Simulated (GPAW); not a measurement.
# How TiS2 absorbs and reflects light

Aim: the dielectric function of TiS2, and the optical constants that follow from it. The cell comes from an older database entry, whose edges can differ from later determinations, mostly by under a per cent.

Calculated with GPAW 26.7.0; DFT, PBE, plane-wave PAW (GPAW data sets), scalar-relativistic, RPA, optical limit.

The database entry behind the starting cell is an old determination (1949), so it need not match the best structure at ambient conditions.

## Step 1: Starting point

It takes space group P-3m1 (No. 164, trigonal). Conventional cell: a = 3.412 Å, b = 3.412 Å, c = 5.695 Å, α = 90.00°, β = 90.00°, γ = 120.00°. Nearest to Ti lie 6 S at 2.43 Å. S has 3 Ti at 2.43 Å nearest. Farther neighbours and most contacts between anions are not listed.

Coordinates:

```xyz
3
Lattice="3.4120 0.0000 0.0000 -1.7060 2.9549 0.0000 0.0000 0.0000 5.6950" Properties=species:S:1:pos:R:3 pbc="T T T"
Ti    0.0000    0.0000    0.0000
S     1.7060    0.9850    4.2713
S     0.0000    1.9699    1.4238
```

## Step 2: Bands for the response

The response needs many more empty bands than the density does.

This step: DFT, PBE, plane-wave PAW (GPAW data sets), scalar-relativistic, bands at fixed density (GPAW 26.7.0).

nscf.py reads:

```python
from ase.dft.bandgap import bandgap
from gpaw import GPAW, FermiDirac

calc = GPAW('gs.gpw').fixed_density(kpts={'size': (12, 12, 6), 'gamma': True}, nbands=61, convergence={'bands': 55},
                                    occupations=FermiDirac(0.05), txt='nscf.txt')
print('gap (eV)', bandgap(calc, output=None)[0])
print('direct gap (eV)', bandgap(calc, direct=True, output=None)[0])
print('top band over the Fermi level (eV)', min(calc.get_eigenvalues(kpt=k)[54] for k in range(len(calc.get_ibz_k_points()))) - calc.get_fermi_level())
calc.write('full.gpw', mode='all')
```

Command:

```sh
$ OMP_NUM_THREADS=1 python nscf.py
```

Numbers of over 12 decimals in the logs are rounded to 6 here.

The log of the run:

```text
Diagonalizing LCAO Hamiltonian
Converting LCAO to pw mode
convergence criteria:
- Maximum integral of absolute [eigenst]ate change: 4e-08 eV^2 / valence electron
maximum number of iterations: 150

SCF iterations
|iter     |      energy | eigst |  dens |
|iter:   1||             | +3.72 |       |
|iter:   2||             | +2.48 |       |
|iter:   3||             | +1.30 |       |
|iter:   4||             | -0.04 |       |
|iter:   5||             | -0.99 |       |
|iter:   6||             | -2.10 |       |
|iter:   7||             | -2.96 |       |
|iter:   8||             | -4.02 |       |
|iter:   9||             | -4.86 |       |
|iter:  10||             | -5.88 |       |
|iter:  11||             | -6.67 |       |
|iter:  12||             | -7.21 |       |
|iter:  13||             | -7.71c|       |
SCF steps: 13
  __  _  _
 | _ |_)|_||  |
 |__||  | ||/\| - 26.7.0

Versions:
  Python: 3.12.14
  ASE:    3.29.0
  Numpy:  2.5.5
  Scipy:  1.18.1
  Libxc:  7.0.0

Input parameters:
  mode=PW(ecut=500.0),
  convergence={'bands': 55},
  gpts=array([18, 18, 30]),
  kpts=MonkhorstPack(size=(12, 12, 6), gamma=True),
  maxiter=150,
  nbands=61,
  occupations=Occupations(name='fermi-dirac', width=0.05, fixmagmom=False),
  parallel={},
  xc=XC(name='PBE')

--- standard output ---
gap (eV) 0.0
direct gap (eV) 0.0
top band over the Fermi level (eV) 36.054541
```

Run time: 3.6 min. Hardware: 1 thread of Arm Neoverse V1, shared host; peak memory 0.32 GiB.

## Step 3: Dielectric function, RPA

Local fields let the induced charge screen the field inside the cell, which as a rule lowers ε, most along directions where the density is uneven.

This step: DFT, PBE, plane-wave PAW (GPAW data sets), scalar-relativistic, RPA, optical limit (GPAW 26.7.0).

df.py reads:

```python
from gpaw.response.df import DielectricFunction

df = DielectricFunction('full.gpw', frequencies={'type': 'nonlinear', 'domega0': 0.03, 'omega2': 8},
                        ecut=50,
                        eta=0.15,
                        nbands=55,
                        rate=0.05,
                        txt='df.txt')
for direction in ['x', 'z']:
    df.get_dielectric_function(xc='RPA', direction=direction, filename=f'df_{direction}.csv')
```

Command:

```sh
$ OMP_NUM_THREADS=1 python df.py
```

The log of the run:

```text
Using integrator: PointIntegrator
NonLinearFrequencyDescriptor(from 0.000 to 98.221 eV, 539 points)
Nonperiodic BCs:  [False False False]
Using integrator: PointIntegrator
NonLinearFrequencyDescriptor(from 0.000 to 98.221 eV, 539 points)
Nonperiodic BCs:  [False False False]
Using integrator: PointIntegrator

Calculating chi0 body with:
    Ground state adapter containing:
    Number of spins: 1
    Number of kpoints: 864
    Number of irreducible kpoints: 100
    Number of completely occupied states: 9
    Number of partially occupied states: 14

    Linear response parametrization:
    q_c: [0.0, 0.0, 0.0]
    Number of frequency points: 539
    Planewave cutoff: 50.0
    Number of bands: 55
    Number of planewaves: 37
    Broadening (eta): 0.15

Integrating chi0 body.

Symmetries of q_c:
    Direct symmetries (Uq -> q): 12
    Indirect symmetries (TUq -> q): 0
In total 12 allowed symmetries.

100 groups of equivalent kpoints. 88.425926% reduction.

Integral kind: spectral function

Calculating chi0 optical extensions with:
    Ground state adapter containing:
    Number of spins: 1
    Number of kpoints: 864
    Number of irreducible kpoints: 100
    Number of completely occupied states: 9
    Number of partially occupied states: 14

    Linear response parametrization:
    Number of frequency points: 539
    Planewave cutoff: 50.0
    Number of bands: 55
    Number of planewaves: 37
    Broadening (eta): 0.15
Integrating chi0 head and wings.

Symmetries of q_c:
    Direct symmetries (Uq -> q): 12
    Indirect symmetries (TUq -> q): 0
In total 12 allowed symmetries.

100 groups of equivalent kpoints. 88.425926% reduction.

Integral kind: spectral function wings

Calculating drude chi0 with:
    Number of frequency points:539
    Plasma frequency decay rate: 0.05 eV

    Ground state adapter containing:
    Number of spins: 1
    Number of kpoints: 864
    Number of irreducible kpoints: 100
    Number of completely occupied states: 9
    Number of partially occupied states: 14

Symmetries of q_c:
    Direct symmetries (Uq -> q): 12
    Indirect symmetries (TUq -> q): 0
In total 12 allowed symmetries.

100 groups of equivalent kpoints. 88.425926% reduction.

Integral kind: intraband
Plasma frequency:
[[0.62+0.j 0.  +0.j 0.  +0.j]
 [0.  +0.j 0.62+0.j 0.  +0.j]
 [0.  +0.j 0.  +0.j 0.59+0.j]]
```

The job ended after 36 s (1 thread; peak memory 0.27 GiB).

Some rows of df_x.csv (energy; Re and Im without local fields; Re and Im with them):

```text
0.000000, 178.062558, 0.000000, 176.901731, 0.000000
0.429336, 25.493530, 9.480573, 24.268691, 9.125196
0.878195, 23.663273, 10.881856, 22.475170, 10.353200
1.347938, 17.403040, 18.070182, 16.732856, 16.774646
1.840057, 1.522063, 17.851144, 1.906151, 17.468119
2.356191, 2.017420, 9.327291, 1.832285, 9.459098
2.898142, 5.799839, 7.119718, 5.224256, 6.976456
3.467895, 5.278582, 9.232868, 4.566133, 8.711796
4.067647, 3.153929, 9.906875, 2.949385, 9.096590
4.699832, -1.222901, 9.625293, -0.831935, 9.267956
5.367152, -1.824309, 5.962771, -1.785875, 5.989257
6.072622, -1.514453, 4.446518, -1.734608, 4.470341
6.819608, -0.755726, 2.168365, -1.051001, 2.121674
7.611886, 1.284589, 1.723583, 0.813773, 1.701442
8.453705, 2.516319, 2.615409, 1.701403, 2.397786
9.349861, 2.062736, 4.531616, 1.249147, 3.671161
10.305790, -0.574763, 4.395957, -0.744952, 3.420703
11.327680, -0.598783, 4.142202, -0.316134, 2.561492
12.422601, -1.158800, 2.973222, -0.244395, 2.029368
13.598673, -1.318313, 2.418784, -0.081293, 1.896559
```

The Im ε has structure finer than the step of the table below, so its rows give means over 0.5 eV, whole bins alone (the curve runs from 0.305 to 14.0 eV). Peaks (eV: height): E ∥ x 0.56: 11.5, 1.59: 21.6, 4.24: 9.92, 10.03: 4.08; E ∥ z 1.14: 5.49, 5.51: 4.01, 6.99: 3.55, 9.15: 5.79.

Sum at mesh points, not converged in k. The Im ε by photon energy; means over each step:

```
photon energy (eV)  E ∥ x  E ∥ z
               1.0   13.1   4.43
               1.5   19.2   5.09
               2.0   13.8   3.60
               2.5   7.94   2.71
               3.0   7.41   2.60
               3.5   8.93   3.20
               4.0   9.37   3.46
               4.5   9.55   3.48
               5.0   7.55   3.51
               5.5   5.56   3.91
               6.0   4.61   3.56
               6.5   3.05   2.99
               7.0   1.88   3.39
               7.5   1.67   2.87
               8.0   2.09   3.23
               8.5   2.53   4.61
               9.0   3.37   5.61
               9.5   3.73   5.59
              10.0   3.93   4.53
              10.5   2.89   3.30
              11.0   2.51   2.97
              11.5   2.39   2.97
              12.0   2.14   2.40
              12.5   1.98   2.38
              13.0   1.85   2.22
              13.5   1.86   2.08
```

Values under 1 per cm are given as 1; sum at mesh points, not converged in k. Absorption coefficient against photon energy:

```
photon energy (eV)  E ∥ x (1/cm)  E ∥ z (1/cm)
             0.492         56106          9391
             1.010         1.6e5         76332
             1.486         3.5e5         1.6e5
             1.985         5.0e5         1.5e5
             2.508         4.6e5         1.6e5
             3.018         4.3e5         1.8e5
             3.510         5.8e5         2.5e5
             3.980         7.3e5         3.0e5
             4.516         9.5e5         3.7e5
             4.981         1.1e6         4.1e5
             5.515         1.1e6         5.4e5
             6.021         1.1e6         5.8e5
             6.494         1.1e6         5.1e5
             6.985         8.2e5         6.5e5
             7.496         5.8e5         5.8e5
             8.026         6.5e5         6.5e5
             8.516         6.9e5         8.9e5
             9.023         9.8e5         1.3e6
             9.483         1.2e6         1.5e6
            10.026         1.4e6         1.6e6
            10.519         1.4e6         1.4e6
            11.029         1.3e6         1.4e6
            11.479         1.4e6         1.4e6
            12.023         1.3e6         1.4e6
            12.504         1.3e6         1.4e6
            13.000         1.3e6         1.4e6
            13.512         1.3e6         1.4e6
```

The Im ε, E ∥ x has structure finer than the step of the table below, so its rows give means over 0.5 eV, whole bins alone (the curve runs from 0.305 to 14.0 eV). Peaks (eV: height): without local fields 0.56: 12.0, 1.59: 22.7, 4.24: 10.7, 10.03: 5.35; with local fields 0.56: 11.5, 1.59: 21.6, 4.24: 9.92, 10.03: 4.08.

Sum at mesh points, not converged in k. The Im ε, E ∥ x by photon energy; means over each step:

```
photon energy (eV)  without local fields  with local fields
               1.0                  13.8               13.1
               1.5                  20.3               19.2
               2.0                  14.0               13.8
               2.5                  7.85               7.94
               3.0                  7.58               7.41
               3.5                  9.49               8.93
               4.0                  10.2               9.37
               4.5                  10.1               9.55
               5.0                  7.66               7.55
               5.5                  5.53               5.56
               6.0                  4.58               4.61
               6.5                  3.08               3.05
               7.0                  1.90               1.88
               7.5                  1.69               1.67
               8.0                  2.14               2.09
               8.5                  2.77               2.53
               9.0                  3.96               3.37
               9.5                  4.65               3.73
              10.0                  5.10               3.93
              10.5                  3.85               2.89
              11.0                  3.97               2.51
              11.5                  3.86               2.39
              12.0                  3.35               2.14
              12.5                  2.89               1.98
              13.0                  2.60               1.85
              13.5                  2.41               1.86
```

Sum at mesh points, not converged in k. Table of loss function −Im 1/ε at q → 0 by energy loss; read off at these points:

```
energy loss (eV)   E ∥ x   E ∥ z
            0.50  0.0177  0.0152
            1.00  0.0226  0.0439
            1.50  0.0340  0.0876
            2.00  0.0768   0.101
            2.50   0.120   0.119
            2.62   0.137  0.0949
            3.00  0.0888  0.0896
            3.50  0.0895  0.0871
            4.00   0.101   0.112
            4.50   0.103   0.123
            5.00   0.128   0.124
            5.50   0.168   0.145
            6.00   0.190   0.184
            6.50   0.251   0.174
            7.00   0.478   0.173
            7.27   0.623   0.192
            7.50   0.538   0.176
            8.00   0.361   0.147
            8.50   0.269   0.120
            9.00   0.249   0.150
            9.50   0.246   0.169
           10.00   0.246   0.223
           10.50   0.335   0.305
           11.00   0.395   0.329
           11.50   0.414   0.324
           12.00   0.458   0.426
           12.50   0.493   0.413
           13.00   0.540   0.453
           13.43   0.549   0.478
           13.50   0.543   0.491
           13.60   0.526   0.495
```

The reflectivity at normal incidence has structure finer than the step of the table below, so its rows give means over 0.5 eV, whole bins alone (the curve runs from 0.305 to 14.0 eV). Peaks (eV: height): E ∥ x 1.63: 50.3, 4.70: 42.9, 10.31: 31.4; E ∥ z 1.08: 28.8, 3.59: 20.2, 6.99: 18.1, 9.89: 32.6, 11.71: 27.7.

Sum at mesh points, not converged in k. Table of reflectivity at normal incidence by photon energy; means over each step:

```
photon energy (eV)  E ∥ x (%)  E ∥ z (%)
               1.0       45.4       28.2
               1.5       48.5       25.2
               2.0       45.1       19.8
               2.5       33.7       16.7
               3.0       30.6       17.7
               3.5       34.3       19.5
               4.0       36.4       19.1
               4.5       40.2       18.7
               5.0       42.0       18.7
               5.5       40.3       19.8
               6.0       39.5       18.2
               6.5       40.4       15.8
               7.0       28.6       17.5
               7.5       12.8       15.3
               8.0       11.8       17.3
               8.5       13.5       22.5
               9.0       18.6       26.8
               9.5       22.0       29.9
              10.0       26.9       31.9
              10.5       29.4       29.2
              11.0       23.5       23.9
              11.5       25.0       25.3
              12.0       23.7       24.3
              12.5       23.0       22.1
              13.0       21.2       22.1
              13.5       21.0       21.1
```

At chosen wavelengths:

```
wavelength (nm)   n x    k x  R (%) x   1/α x   n z    k z  R (%) z  1/α z
           1064  4.39  1.737     45.2   49 nm  2.91  0.938     28.0  90 nm
            800  4.24  2.510     49.8   25 nm  2.53  1.050     25.4  61 nm
            633  2.72  2.547     46.5   20 nm  2.31  0.757     19.8  67 nm
            532  2.41  1.998     38.3   21 nm  2.17  0.746     18.2  57 nm
            405  2.71  1.426     31.4   23 nm  2.26  0.594     17.7  54 nm
            308  2.48  1.810     35.5   14 nm  2.21  0.750     18.7  33 nm
            193  0.98  1.675     41.8  9.2 nm  1.83  0.796     15.3  19 nm
```

A polished face would reflect 29 % of daylight and look faintly yellow (CIE x = 0.342, y = 0.356 under D65).

## Step 4: What came out

What this shows: At this level (PBE, RPA) TiS2 is a metal. The mesh is too coarse to trust the carriers' weight, the reflectivity or the colour to better than tens of per cent. A polished face would reflect 29 % of daylight and look faintly yellow (CIE x = 0.342, y = 0.356 under D65). The carriers' damping of 0.05 eV is typed, not computed; it shapes the response at the lowest energies. The run has no spin polarisation; magnetic order or correlation, untested here, could change the spectrum. In this version of GPAW the matrix elements of the optical limit are incomplete, which can lower ε − 1 by up to a tenth where first-row anions or d states rule, and shift it by more in d metals. GPAW's carrier term has the form −ωp²/(ω + i·rate)², which damps like twice the rate and fails at low energy, so the curves leave the lowest energies out. The sum runs over mesh points 0.18 Å⁻¹ apart with no interpolation, so peaks are partly noise of the mesh, and the Drude plasma energy, a sum over the Fermi surface, isn't converged.

[Machine, clock and banner lines and Python warnings are left out of the logs.]

[Logs are printed without paths, hosts, clocks, repeated set-up lines and the standing remarks that a program may print on its own settings, such as how far it seeks lower states.]

[Hosts, paths, dates, database ids (printed as entryN), source tags and the programs' standing remarks are cut or masked in the printed files.]
